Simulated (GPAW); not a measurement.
## A GW run on Cl (Cmce) in GPAW, with inputs changed

What do changed inputs do to GW on Cl (Cmce)?

Program: GPAW 26.7.0. Level of theory: PBE and many-body steps on it, plane waves. Results are calculated unless marked as measured.

Report form: the programs' logs are mostly left out.

## Step 1: Starting point

Symmetry: Cmce, No. 64, orthorhombic system. The conventional cell has a = 6.290 Å, b = 4.500 Å, c = 8.210 Å, α = 90.00°, β = 90.00°, γ = 90.00°. Nearest to Cl lie 1 Cl at 2.02 Å.

As a file:

```xyz
4
Lattice="3.1450 -2.2500 0.0000 3.1450 2.2500 0.0000 0.0000 0.0000 8.2100" Properties=species:S:1:pos:R:3 pbc="T T T"
Cl    3.1450   -1.6650    0.8210
Cl    3.1450   -0.5850    4.9260
Cl    3.1450    1.6650    7.3890
Cl    3.1450    0.5850    3.2840
```

The cell and positions come from the Crystallography Open Database and are kept as given unless a step says otherwise.

## Step 2: Base

This step: GPAW 26.7.0; G0W0 on PBE, plane waves, PAW.

Now the one-shot GW correction: screening in the RPA, then the self-energy of the levels asked for.

File run.py:

```python
import json
import numpy as np
from gpaw.mpi import world
from gpaw.response.g0w0 import G0W0

gw = G0W0('full.gpw',
    filename='gw',
    kpts=[0, 12],
    bands=(12, 16),
    ecut=24,
    nbands=31,
    integrate_gamma='WS',
    ppa=True)
gw.calculate()
res = {mode: {k: v for k, v in r.items() if k != 'sigma_eskwn'}
       for mode, r in gw.all_results.items()}

if world.rank == 0:
    with open('result.json', 'w') as f:
        json.dump(res, f, default=lambda x: x.tolist())
```

Command:

```console
$ mpirun -n 4 gpaw python run.py
```

Elapsed: 11 s, on 4 MPI ranks of Arm Neoverse V1, shared host; peak memory 0.82 GiB.

Numbers from this step:

| Quantity | Value |
| --- | --- |
| G0W0 gap on the points computed | 6.091 eV |
| least direct G0W0 gap on the computed points | 6.130 eV |
| Z at the valence top | 0.8193 |
| Z at the conduction bottom | 0.8308 |
| starting gap on the mesh | 2.490 eV |
| k of the valence top | 0.5, 0.5, 0 |
| k of the conduction bottom | 0, 0, 0 |

The gap on the mesh goes from 2.49 eV to 6.09 eV, a correction of +3.60 eV.

## Step 3: Treatment of q = 0

Edit run.py of step 2 so:

```diff
@@ -9,5 +9,5 @@
     bands=(12, 16),
-    ecut=24,
-    nbands=31,
-    integrate_gamma='WS',
+    ecut=32,
+    nbands=47,
+    integrate_gamma='reciprocal',
     ppa=True)
```

Command:

```console
$ mpirun -n 4 gpaw python run.py
```

Wall time 15 s (4 MPI ranks); peak memory 1.1 GiB; 60 s of CPU time.

This step gave:

* G0W0 gap on the points computed: 5.906 eV
* least direct G0W0 gap on the computed points: 5.954 eV
* Z at the valence top: 0.8180
* Z at the conduction bottom: 0.8264
* starting gap on the mesh: 2.490 eV
* k of the valence top: 0.5, 0.5, 0
* k of the conduction bottom: 0, 0, 0

Against G0W0 in GPAW (4×4×2 mesh, 31 bands, screening to 24 eV, Godby-Needs plasmon pole), the gap moves by −0.185 eV.

## Step 4: No empty band in the sums

Edit run.py of step 3 so:

```diff
@@ -10,4 +10,4 @@
     ecut=32,
-    nbands=47,
-    integrate_gamma='reciprocal',
+    nbands=14,
+    integrate_gamma='WS',
     ppa=True)
```

Command:

```console
$ mpirun -n 4 gpaw python run.py
```

It took 6.5 s on 4 MPI ranks; peak memory 1.1 GiB; 26 s of CPU time.

The run ended normally, though the input holds a fault or crude settings.

The fault put into this input: no empty band in the sums.

## Step 5: The runs together

Times are wall times on 4 MPI ranks of Arm Neoverse V1, shared host, good to a factor of about two.

```
               run   mesh  bands  screening cutoff (eV)  DFT gap (eV)  gap on the mesh (eV)  direct (eV)  time
              base  4×4×2     31                     24         2.490                 6.091        6.130  11 s
treatment of q = 0  4×4×2     47                     32         2.490                 5.906        5.954  15 s
```

## Step 6: Summary of results

```
base               : 6.091 eV
treatment of q = 0 : 5.906 eV
known limits       : not at the basis limit; coarse k mesh
```

Treatment of q = 0: −0.185 eV against base (keys changed: ecut_chi, nbands and integrate_gamma; the shift is their joint effect). Bands and cutoff are finite, so the gap is not at the basis limit. The miss can reach some tenths of an eV and take either sign; the mesh is an error of its own. These stock PAW sets were not made for GW. In the G0W0 runs levels were corrected at 2 k points alone, so a gap called «on the mesh» is the least over those, and an edge elsewhere would be missed. The 4×4×2 mesh is coarse for this cell, which bears on the long-range parts of exchange and screening.

[Paths, hosts, dates, memory and timing lines, banners, echoed tables and standing remarks are left out of the program output.]

[Logs are printed without paths, hosts, clocks, repeated set-up lines and the standing remarks that a program may print on its own settings, such as how far it seeks lower states.]

[Runs of the session that timed out or met a known fault of the program may be left out.]

[Hosts, paths, dates, database ids (printed as entryN), source tags and the programs' standing remarks are cut or masked in the printed files.]
